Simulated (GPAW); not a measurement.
Sr2GaSbO6 (I4/m), treated twice.

```xyz
10
Lattice="-2.7973 2.7973 4.0530 2.7973 -2.7973 4.0530 2.7973 2.7973 -4.0530" Properties=species:S:1:pos:R:3 pbc="T T T"
Sr    0.0000    2.7973    2.0265
Sr    2.7973    0.0000    2.0265
Ga    0.0000    0.0000    0.0000
Sb    0.0000    0.0000    4.0530
O     1.1671    1.6333    4.0530
O     1.6333   -1.1671    4.0530
O     1.1640    3.9644    0.0000
O     1.6302    1.1640    0.0000
O     0.0000    0.0000    6.0625
O     0.0000    0.0000    2.0435
```

The cell and positions are those that the Materials Project relaxed with its own functionals (PBE, PBE+U or r2SCAN), kept fixed. Spin-orbit coupling is left out unless a run names it.

The first (GPAW, one-shot HSE06 on LDA, PAW, 4×4×4 mesh, static) moved the gap on the mesh from 1.17 eV to 2.72 eV.

What gap does the second give (GPAW, one-shot Hartree-Fock on LDA, PAW, 4×4×4 mesh, static)?

9.56 eV, that is +6.85 eV from the first. Without screening, exchange opens the gap far too much.

Wall times in the study that this comes from, which may hold more runs than are used here (GPAW, Sr2GaSbO6, 10 atoms, cutoff 600 eV), all on 4 MPI ranks of Intel Xeon Platinum 8488C (Sapphire Rapids), shared host:

| run | level | k-mesh | wall time |
| --- | --- | --- | --- |
| SCF | LDA | 6×6×6 | 4.6 min |
| hybrid levels | HSE06 on LDA | 4×4×4 | 10 s |
| hybrid levels | Hartree-Fock on LDA | 4×4×4 | 11 s |

Each time is that of one step. Some steps read the files of earlier runs, which need not all be listed here.

[Paths, hosts, dates, memory and timing lines, banners, echoed tables and standing remarks are left out of the program output.]

[Logs are printed without paths, hosts, clocks, repeated set-up lines and the standing remarks that a program may print on its own settings, such as how far it seeks lower states.]

[Runs of the session that timed out or met a known fault of the program may be left out.]

[Hosts, paths, dates, database ids (printed as entryN), source tags and the programs' standing remarks are cut or masked in the printed files.]
